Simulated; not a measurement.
# Cr3Se4: which magnetic order is lowest

Does Cr3Se4 prefer parallel or opposed moments?

Method: PBEsol with U = 3.5 eV on Cr d; plane-wave spin-polarised DFT, collinear, default PAW files, self-consistent single point.

Most raw output is cut from this account.

In doubt: couplings from runs with rigid moments are approximate, which bears on exchange couplings and what follows from them.

## (1) Starting point

The structure is monoclinic, space group C2/m (No. 12). The conventional cell has a = 13.133 Å, b = 3.607 Å, c = 6.299 Å, α = 90.00°, β = 116.78°, γ = 90.00°. Cr has 6 Se at 2.55 to 2.59 Å nearest. Cr has 6 Se at 2.48 to 2.63 Å nearest. Nearest to Se lie 5 Cr at 2.54 to 2.63 Å. Nearest to Se lie 4 Cr at 2.48 to 2.55 Å. Farther neighbours and most contacts between anions are not listed.

## (2) Run 1 (ferro +++)

A self-consistent run from these starting moments shows which magnetic state they lead to.

All moments start parallel, the simplest order.

File input.yaml:

```yaml
crystal:
  lattice:
    - [6.5664144014, -1.8035, 0.0]
    - [6.5664144014, 1.8035, 0.0]
    - [-2.8376305473, 0.0, 5.623633512]
  atoms:
    - { symbol: Cr, position: [0.5, 0.5, 0.5], spin: 3.0 }
    - { symbol: Cr, position: [0.24, 0.24, 0.218], spin: 3.0 }
    - { symbol: Cr, position: [0.76, 0.76, 0.782], spin: 3.0 }
    - { symbol: Se, position: [0.866, 0.866, 0.53] }
    - { symbol: Se, position: [0.134, 0.134, 0.47] }
    - { symbol: Se, position: [0.379, 0.379, 0.05] }
    - { symbol: Se, position: [0.621, 0.621, 0.95] }
magnetization:
  spin_polarized: true
kpoints:
  mp_grid: { grid: [8, 8, 6] }
hamiltonian:
  xc: pbesol
  hubbard:
    sites: [{ species: Cr, l: d, u_eff: 3.5 }]
    projectors: ortho-atomic
scf:
  occupations: { method: fermi_dirac, width: 0.02 }
checkpoint:
  write: ground.run
  compress: false
  write_wavefunctions: false
  write_every: 100000
```

The run is started by

```bash
dft run input.yaml --threads 4 --pin off --max-ram 8192MiB --backend cpu --events-out ev --progress --plain --runs-dir out
```

Wall time 60 s (4 threads of Arm Neoverse V1, shared host); peak memory 1.9 GiB.

Site moment by atom:

| atom | site moment (μB) |
| --- | --- |
| Cr1 | 3.47 |
| Cr2 | 3.27 |
| Cr3 | 3.27 |
| Se4 | -0.24 |
| Se5 | -0.24 |
| Se6 | -0.26 |
| Se7 | -0.26 |

The run ends ferromagnetic, with moments up to 3.47 μB.

## (3) Start 2: ferri +−−

Opposed moments come next; the k mesh has the same density, so that energies compare.

The shells start from the occupation matrices of the lowest run so far, in the hope that the orders share one orbital state.

File input.yaml:

```yaml
crystal:
  lattice:
    - [6.5664144014, -1.8035, 0.0]
    - [6.5664144014, 1.8035, 0.0]
    - [-2.8376305473, 0.0, 5.623633512]
  atoms:
    - { symbol: Cr, position: [0.5, 0.5, 0.5], spin: 3.0 }
    - { symbol: Cr, position: [0.24, 0.24, 0.218], spin: -3.0 }
    - { symbol: Cr, position: [0.76, 0.76, 0.782], spin: -3.0 }
    - { symbol: Se, position: [0.866, 0.866, 0.53] }
    - { symbol: Se, position: [0.134, 0.134, 0.47] }
    - { symbol: Se, position: [0.379, 0.379, 0.05] }
    - { symbol: Se, position: [0.621, 0.621, 0.95] }
magnetization:
  spin_polarized: true
kpoints:
  mp_grid: { grid: [8, 8, 6] }
hamiltonian:
  xc: pbesol
  hubbard:
    occupation_matrices:
      a0_more:
        matrix:
          - [0.7605, 0.0531, 0.0, 0.0057, 0.0]
          - [0.0531, 0.9646, 0.0, -0.0058, 0.0]
          - [0.0, 0.0, 0.9707, 0.0, -0.0315]
          - [0.0057, -0.0058, 0.0, 0.9872, 0.0]
          - [0.0, 0.0, -0.0315, 0.0, 0.6874]
      a0_less:
        matrix:
          - [0.1583, -0.0214, 0.0, -0.0023, 0.0]
          - [-0.0214, 0.0564, 0.0, -0.0103, 0.0]
          - [0.0, 0.0, 0.0429, 0.0, 0.0115]
          - [-0.0023, -0.0103, 0.0, 0.0483, 0.0]
          - [0.0, 0.0, 0.0115, 0.0, 0.1625]
      a1_more:
        matrix:
          - [0.9592, 0.0544, 0.0, 0.0569, 0.0]
          - [0.0544, 0.8279, 0.0, -0.1573, 0.0]
          - [0.0, 0.0, 0.7356, 0.0, 0.1346]
          - [0.0569, -0.1573, 0.0, 0.8284, 0.0]
          - [0.0, 0.0, 0.1346, 0.0, 0.9082]
      a1_less:
        matrix:
          - [0.0566, -0.0199, 0.0, -0.0233, 0.0]
          - [-0.0199, 0.1299, 0.0, 0.0717, 0.0]
          - [0.0, 0.0, 0.166, 0.0, -0.0561]
          - [-0.0233, 0.0717, 0.0, 0.1263, 0.0]
          - [0.0, 0.0, -0.0561, 0.0, 0.0821]
      a2_more:
        matrix:
          - [0.9592, 0.0544, 0.0, 0.0569, 0.0]
          - [0.0544, 0.8279, 0.0, -0.1573, 0.0]
          - [0.0, 0.0, 0.7356, 0.0, 0.1346]
          - [0.0569, -0.1573, 0.0, 0.8284, 0.0]
          - [0.0, 0.0, 0.1346, 0.0, 0.9082]
      a2_less:
        matrix:
          - [0.0566, -0.0199, 0.0, -0.0233, 0.0]
          - [-0.0199, 0.1299, 0.0, 0.0717, 0.0]
          - [0.0, 0.0, 0.166, 0.0, -0.0561]
          - [-0.0233, 0.0717, 0.0, 0.1263, 0.0]
          - [0.0, 0.0, -0.0561, 0.0, 0.0821]
    sites:
      - { site: 0, l: d, u_eff: 3.5, starting_ns: [{ spin: up, occupation_matrix: a0_more }, { spin: down, occupation_matrix: a0_less }] }
      - { site: 1, l: d, u_eff: 3.5, starting_ns: [{ spin: up, occupation_matrix: a1_less }, { spin: down, occupation_matrix: a1_more }] }
      - { site: 2, l: d, u_eff: 3.5, starting_ns: [{ spin: up, occupation_matrix: a2_less }, { spin: down, occupation_matrix: a2_more }] }
    projectors: ortho-atomic
scf:
  occupations: { method: fermi_dirac, width: 0.02 }
  lower_state_search: "off"
checkpoint:
  write: ground.run
  compress: false
  write_wavefunctions: false
  write_every: 100000
```

It took 63 s on 4 threads; peak memory 1.9 GiB; 4 min of CPU time.

Site moment by atom:

| atom | site moment (μB) |
| --- | --- |
| Cr1 | 3.38 |
| Cr2 | -3.18 |
| Cr3 | -3.18 |
| Se4 | 0.05 |
| Se5 | 0.05 |
| Se6 | 0.15 |
| Se7 | 0.15 |

The run ends ferrimagnetic, with moments up to 3.38 μB, 79.6 meV an atom above the first run in free energy.

## (4) Run 3 (antiferro q=(0,1/2,1/2) +−+−−+)

Wavevectors q are in fractions of the reciprocal vectors of the first cell as typed.

The shells start from the occupation matrices of the lowest run so far, in the hope that the orders share one orbital state.

The cell is doubled to 14 atoms to hold this order.

input.yaml: that of step 3 with these lines changed.

```diff
@@ -3,12 +3,19 @@
     - [6.5664144014, -1.8035, 0.0]
-    - [6.5664144014, 1.8035, 0.0]
-    - [-2.8376305473, 0.0, 5.623633512]
+    - [13.1328288028, 3.607, 0.0]
+    - [3.7287838541, 1.8035, 5.623633512]
   atoms:
-    - { symbol: Cr, position: [0.5, 0.5, 0.5], spin: 3.0 }
-    - { symbol: Cr, position: [0.24, 0.24, 0.218], spin: -3.0 }
-    - { symbol: Cr, position: [0.76, 0.76, 0.782], spin: -3.0 }
-    - { symbol: Se, position: [0.866, 0.866, 0.53] }
-    - { symbol: Se, position: [0.134, 0.134, 0.47] }
-    - { symbol: Se, position: [0.379, 0.379, 0.05] }
-    - { symbol: Se, position: [0.621, 0.621, 0.95] }
+    - { symbol: Cr, position: [0.5, 0.0, 0.5], spin: 3.0 }
+    - { symbol: Cr, position: [0.5, 0.5, 0.5], spin: -3.0 }
+    - { symbol: Cr, position: [0.24, 0.011, 0.218], spin: 3.0 }
+    - { symbol: Cr, position: [0.24, 0.511, 0.218], spin: -3.0 }
+    - { symbol: Cr, position: [0.76, 0.989, 0.782], spin: -3.0 }
+    - { symbol: Cr, position: [0.76, 0.489, 0.782], spin: 3.0 }
+    - { symbol: Se, position: [0.866, 0.168, 0.53] }
+    - { symbol: Se, position: [0.866, 0.668, 0.53] }
+    - { symbol: Se, position: [0.134, 0.832, 0.47] }
+    - { symbol: Se, position: [0.134, 0.332, 0.47] }
+    - { symbol: Se, position: [0.379, 0.1645, 0.05] }
+    - { symbol: Se, position: [0.379, 0.6645, 0.05] }
+    - { symbol: Se, position: [0.621, 0.8355, 0.95] }
+    - { symbol: Se, position: [0.621, 0.3355, 0.95] }
 magnetization:
@@ -16,3 +23,3 @@
 kpoints:
-  mp_grid: { grid: [8, 8, 6] }
+  mp_grid: { grid: [8, 5, 5] }
 hamiltonian:
@@ -65,4 +72,7 @@
       - { site: 0, l: d, u_eff: 3.5, starting_ns: [{ spin: up, occupation_matrix: a0_more }, { spin: down, occupation_matrix: a0_less }] }
-      - { site: 1, l: d, u_eff: 3.5, starting_ns: [{ spin: up, occupation_matrix: a1_less }, { spin: down, occupation_matrix: a1_more }] }
-      - { site: 2, l: d, u_eff: 3.5, starting_ns: [{ spin: up, occupation_matrix: a2_less }, { spin: down, occupation_matrix: a2_more }] }
+      - { site: 1, l: d, u_eff: 3.5, starting_ns: [{ spin: up, occupation_matrix: a0_less }, { spin: down, occupation_matrix: a0_more }] }
+      - { site: 2, l: d, u_eff: 3.5, starting_ns: [{ spin: up, occupation_matrix: a1_more }, { spin: down, occupation_matrix: a1_less }] }
+      - { site: 3, l: d, u_eff: 3.5, starting_ns: [{ spin: up, occupation_matrix: a1_less }, { spin: down, occupation_matrix: a1_more }] }
+      - { site: 4, l: d, u_eff: 3.5, starting_ns: [{ spin: up, occupation_matrix: a2_less }, { spin: down, occupation_matrix: a2_more }] }
+      - { site: 5, l: d, u_eff: 3.5, starting_ns: [{ spin: up, occupation_matrix: a2_more }, { spin: down, occupation_matrix: a2_less }] }
     projectors: ortho-atomic
```

The job ended after 5.4 min (4 threads; peak memory 5 GiB).

Site moment by atom:

| atom | site moment (μB) |
| --- | --- |
| Cr1 | 3.44 |
| Cr2 | -3.44 |
| Cr3 | 3.16 |
| Cr4 | -3.16 |
| Cr5 | -3.16 |
| Cr6 | 3.16 |
| Se7 | 0.06 |
| Se8 | -0.06 |
| Se9 | -0.04 |
| Se10 | 0.04 |
| Se11 | -0.12 |
| Se12 | 0.12 |
| Se13 | 0.04 |
| Se14 | -0.04 |

The run ends antiferromagnetic, with moments up to 3.44 μB, 57.0 meV an atom above the first run in free energy.

## (5) Run 4 (antiferro q=(0,1/2,1/2) +−+−+−)

The density is converged from the given moments; the state reached depends on that start.

The shells start from the occupation matrices of the lowest run so far, in the hope that the orders share one orbital state.

This order needs a doubled cell of 14 atoms.

input.yaml: that of step 4 with these lines changed.

```diff
@@ -10,4 +10,4 @@
     - { symbol: Cr, position: [0.24, 0.511, 0.218], spin: -3.0 }
-    - { symbol: Cr, position: [0.76, 0.989, 0.782], spin: -3.0 }
-    - { symbol: Cr, position: [0.76, 0.489, 0.782], spin: 3.0 }
+    - { symbol: Cr, position: [0.76, 0.989, 0.782], spin: 3.0 }
+    - { symbol: Cr, position: [0.76, 0.489, 0.782], spin: -3.0 }
     - { symbol: Se, position: [0.866, 0.168, 0.53] }
@@ -75,4 +75,4 @@
       - { site: 3, l: d, u_eff: 3.5, starting_ns: [{ spin: up, occupation_matrix: a1_less }, { spin: down, occupation_matrix: a1_more }] }
-      - { site: 4, l: d, u_eff: 3.5, starting_ns: [{ spin: up, occupation_matrix: a2_less }, { spin: down, occupation_matrix: a2_more }] }
-      - { site: 5, l: d, u_eff: 3.5, starting_ns: [{ spin: up, occupation_matrix: a2_more }, { spin: down, occupation_matrix: a2_less }] }
+      - { site: 4, l: d, u_eff: 3.5, starting_ns: [{ spin: up, occupation_matrix: a2_more }, { spin: down, occupation_matrix: a2_less }] }
+      - { site: 5, l: d, u_eff: 3.5, starting_ns: [{ spin: up, occupation_matrix: a2_less }, { spin: down, occupation_matrix: a2_more }] }
     projectors: ortho-atomic
```

It took 3 min on 4 threads; peak memory 5.1 GiB; 12 min of CPU time.

The run ends antiferromagnetic, with moments up to 3.46 μB, 62.6 meV an atom above the first run in free energy.

## (6) Order 5, typed as antiferro q=(0,0,1/2) +−−+−+

To compare like with like, the orbital state of the lowest run so far is carried over.

The cell is doubled to 14 atoms to hold this order.

This run holds the same structure in another cell (b 13.619 → 6.810 Å, c 6.984 → 12.598 Å, α 54.3 → 115.7°, β 63.5 → 115.7°).

File input.yaml:

```yaml
crystal:
  lattice:
    - [6.5664144014, -1.8035, 0.0]
    - [6.5664144014, 1.8035, 0.0]
    - [-5.6752610946, 0.0, 11.247267024]
  atoms:
    - { symbol: Cr, position: [0.5, 0.5, 0.25], spin: 3.0 }
    - { symbol: Cr, position: [0.5, 0.5, 0.75], spin: -3.0 }
    - { symbol: Cr, position: [0.24, 0.24, 0.109], spin: -3.0 }
    - { symbol: Cr, position: [0.24, 0.24, 0.609], spin: 3.0 }
    - { symbol: Cr, position: [0.76, 0.76, 0.391], spin: -3.0 }
    - { symbol: Cr, position: [0.76, 0.76, 0.891], spin: 3.0 }
    - { symbol: Se, position: [0.866, 0.866, 0.265] }
    - { symbol: Se, position: [0.866, 0.866, 0.765] }
    - { symbol: Se, position: [0.134, 0.134, 0.235] }
    - { symbol: Se, position: [0.134, 0.134, 0.735] }
    - { symbol: Se, position: [0.379, 0.379, 0.025] }
    - { symbol: Se, position: [0.379, 0.379, 0.525] }
    - { symbol: Se, position: [0.621, 0.621, 0.475] }
    - { symbol: Se, position: [0.621, 0.621, 0.975] }
magnetization:
  spin_polarized: true
kpoints:
  mp_grid: { grid: [8, 8, 3] }
hamiltonian:
  xc: pbesol
  hubbard:
    occupation_matrices:
      a0_more:
        matrix:
          - [0.7605, 0.0531, 0.0, 0.0057, 0.0]
          - [0.0531, 0.9646, 0.0, -0.0058, 0.0]
          - [0.0, 0.0, 0.9707, 0.0, -0.0315]
          - [0.0057, -0.0058, 0.0, 0.9872, 0.0]
          - [0.0, 0.0, -0.0315, 0.0, 0.6874]
      a0_less:
        matrix:
          - [0.1583, -0.0214, 0.0, -0.0023, 0.0]
          - [-0.0214, 0.0564, 0.0, -0.0103, 0.0]
          - [0.0, 0.0, 0.0429, 0.0, 0.0115]
          - [-0.0023, -0.0103, 0.0, 0.0483, 0.0]
          - [0.0, 0.0, 0.0115, 0.0, 0.1625]
      a1_more:
        matrix:
          - [0.9592, 0.0544, 0.0, 0.0569, 0.0]
          - [0.0544, 0.8279, 0.0, -0.1573, 0.0]
          - [0.0, 0.0, 0.7356, 0.0, 0.1346]
          - [0.0569, -0.1573, 0.0, 0.8284, 0.0]
          - [0.0, 0.0, 0.1346, 0.0, 0.9082]
      a1_less:
        matrix:
          - [0.0566, -0.0199, 0.0, -0.0233, 0.0]
          - [-0.0199, 0.1299, 0.0, 0.0717, 0.0]
          - [0.0, 0.0, 0.166, 0.0, -0.0561]
          - [-0.0233, 0.0717, 0.0, 0.1263, 0.0]
          - [0.0, 0.0, -0.0561, 0.0, 0.0821]
      a2_more:
        matrix:
          - [0.9592, 0.0544, 0.0, 0.0569, 0.0]
          - [0.0544, 0.8279, 0.0, -0.1573, 0.0]
          - [0.0, 0.0, 0.7356, 0.0, 0.1346]
          - [0.0569, -0.1573, 0.0, 0.8284, 0.0]
          - [0.0, 0.0, 0.1346, 0.0, 0.9082]
      a2_less:
        matrix:
          - [0.0566, -0.0199, 0.0, -0.0233, 0.0]
          - [-0.0199, 0.1299, 0.0, 0.0717, 0.0]
          - [0.0, 0.0, 0.166, 0.0, -0.0561]
          - [-0.0233, 0.0717, 0.0, 0.1263, 0.0]
          - [0.0, 0.0, -0.0561, 0.0, 0.0821]
    sites:
      - { site: 0, l: d, u_eff: 3.5, starting_ns: [{ spin: up, occupation_matrix: a0_more }, { spin: down, occupation_matrix: a0_less }] }
      - { site: 1, l: d, u_eff: 3.5, starting_ns: [{ spin: up, occupation_matrix: a0_less }, { spin: down, occupation_matrix: a0_more }] }
      - { site: 2, l: d, u_eff: 3.5, starting_ns: [{ spin: up, occupation_matrix: a1_less }, { spin: down, occupation_matrix: a1_more }] }
      - { site: 3, l: d, u_eff: 3.5, starting_ns: [{ spin: up, occupation_matrix: a1_more }, { spin: down, occupation_matrix: a1_less }] }
      - { site: 4, l: d, u_eff: 3.5, starting_ns: [{ spin: up, occupation_matrix: a2_less }, { spin: down, occupation_matrix: a2_more }] }
      - { site: 5, l: d, u_eff: 3.5, starting_ns: [{ spin: up, occupation_matrix: a2_more }, { spin: down, occupation_matrix: a2_less }] }
    projectors: ortho-atomic
scf:
  occupations: { method: fermi_dirac, width: 0.02 }
  lower_state_search: "off"
checkpoint:
  write: ground.run
  compress: false
  write_wavefunctions: false
  write_every: 100000
```

Elapsed: 1.9 min, on 4 threads; peak memory 3.5 GiB.

The run ends antiferromagnetic, with moments up to 3.45 μB, 49.1 meV an atom above the first run in free energy.

## (7) Order 6, typed as antiferro q=(0,1/2,0) +−−+−+

To compare like with like, the orbital state of the lowest run so far is carried over.

This order needs a doubled cell of 14 atoms.

This run holds the same structure in another cell (b 6.810 → 13.619 Å, c 12.598 → 6.299 Å).

input.yaml, the sections that differ from step 6:

```yaml
crystal:
  lattice:
    - [6.5664144014, -1.8035, 0.0]
    - [13.1328288028, 3.607, 0.0]
    - [-2.8376305473, 0.0, 5.623633512]
  atoms:
    - { symbol: Cr, position: [0.5, 0.25, 0.5], spin: 3.0 }
    - { symbol: Cr, position: [0.5, 0.75, 0.5], spin: -3.0 }
    - { symbol: Cr, position: [0.24, 0.12, 0.218], spin: -3.0 }
    - { symbol: Cr, position: [0.24, 0.62, 0.218], spin: 3.0 }
    - { symbol: Cr, position: [0.76, 0.38, 0.782], spin: -3.0 }
    - { symbol: Cr, position: [0.76, 0.88, 0.782], spin: 3.0 }
    - { symbol: Se, position: [0.866, 0.433, 0.53] }
    - { symbol: Se, position: [0.866, 0.933, 0.53] }
    - { symbol: Se, position: [0.134, 0.067, 0.47] }
    - { symbol: Se, position: [0.134, 0.567, 0.47] }
    - { symbol: Se, position: [0.379, 0.1895, 0.05] }
    - { symbol: Se, position: [0.379, 0.6895, 0.05] }
    - { symbol: Se, position: [0.621, 0.3105, 0.95] }
    - { symbol: Se, position: [0.621, 0.8105, 0.95] }
kpoints:
  mp_grid: { grid: [8, 4, 6] }
# magnetization, hamiltonian, scf, checkpoint: as in step 6
```

The job ended after 2.7 min (4 threads; peak memory 5.1 GiB).

The run ends antiferromagnetic, with moments up to 3.41 μB, 51.3 meV an atom above the first run in free energy.

## (8) The states side by side

Lowest of the starts tried; no proof of the ground state. Ranking, by row:

| typed order | final state | order kept | energy over the lowest (meV an atom) | energy (meV a magnetic atom) | largest moment (μB) | net moment (μB a cell) | atoms |
| --- | --- | --- | --- | --- | --- | --- | --- |
| ferro +++ | ferromagnetic | yes | 0 | 0 | 3.47 | 10 | 7 |
| antiferro q=(0,0,1/2) +--+-+ | antiferromagnetic | yes | 49.12 | 114.6 | 3.45 | 0 | 14 |
| antiferro q=(0,1/2,0) +--+-+ | antiferromagnetic | yes | 51.26 | 119.6 | 3.41 | 0 | 14 |
| antiferro q=(0,1/2,1/2) +-+--+ | antiferromagnetic | yes | 57.02 | 133.1 | 3.445 | 0 | 14 |
| antiferro q=(0,1/2,1/2) +-+-+- | antiferromagnetic | yes | 62.6 | 146.1 | 3.461 | 0 | 14 |
| ferri +-- | ferrimagnetic | yes | 79.57 | 185.7 | 3.376 | -2.815 | 7 |

## (9) Check by the couplings

Couplings from a run on the lowest state (rigid moments), the nearest shells, then any above a tenth of the largest J:

| pair | distance (Å) | mean J (meV) | range within the shell (meV) |
| --- | --- | --- | --- |
| Cr–Cr | 3.06 | 3.89 | 0 |
| Cr–Cr | 3.39 | 5.23 | 0 |
| Cr–Cr | 3.61 | 1.86 | 3.8 |
| Cr–Cr | 3.89 | 3.71 | 0 |
| Cr–Cr | 4.56 | 10.1 | 0 |
| Cr–Cr | 4.62 | 4.33 | 0 |
| Cr–Cr | 4.73 | 5.83 | 0 |
| Cr–Cr | 5.63 | -0.139 | 0 |
| Cr–Cr | 6.13 | 1.04 | 0 |
| Cr–Cr | 8.43 | -1.55 | 0 |

With E = −Σ J e·e over ordered pairs, summed pair by pair out to 11.16 Å, the orders cost (meV a magnetic atom):

| typed order | self-consistent | from the couplings |
| --- | --- | --- |
| ferro +++ | 0.0 | 0.0 |
| antiferro q=(0,0,1/2) +--+-+ | 114.6 | 85.5 |
| antiferro q=(0,1/2,0) +--+-+ | 119.6 | 79.1 |
| antiferro q=(0,1/2,1/2) +-+--+ | 133.1 | 88.5 |
| antiferro q=(0,1/2,1/2) +-+-+- | 146.1 | 97.1 |
| ferri +-- | 185.7 | 127.0 |

## (10) Outcome

```
lowest state found                : ferromagnetic (typed ferro +++)
largest site moment in that state : 3.47 μB
net moment a cell in that state   : 10 μB
next state                        : antiferromagnetic, 115 meV a magnetic atom higher
```

In words: Of the runs that finished, the ferromagnetic state from the start «ferro +++» lies lowest, with moments up to 3.47 μB, 115 meV a magnetic atom below the next, an antiferromagnetic state. The moments on Cr change by no more than 5 % between the orders, so they keep their size. The couplings rank the orders otherwise than the self-consistent runs; why was not tested.

**Limits.** The k meshes of the cells are not all equivalent, which blurs small differences. Only free energies at a smearing of 0.02 eV are compared; with states at the Fermi level the differences shift at zero width. Only 6 distinct end states were reached, which is no proof of the ground state: further patterns and wavevectors are not in the ranking. The cell is a database entry; whether it is the phase that this substance takes at low temperature was not checked, so the results belong to this structure alone. This state has no gap, for one spin at least. Whether the real crystal is a metal was not checked: correlation or a distortion that this level or cell lacks can open a gap in such compounds, and a U can create order in a metal.

[Logs and program files are shortened in this print: banners, set-up blocks, solver, clock and traceback lines can be left out without a mark of their own.]

[Logs are printed without paths, hosts, clocks, repeated set-up lines and the standing remarks that a program may print on its own settings, such as how far it seeks lower states.]

[Hosts, paths, dates, database ids (printed as entryN), source tags and the programs' standing remarks are cut or masked in the printed files.]

[Where a cell is said to come from a database of computed structures, the database is the Materials Project.]
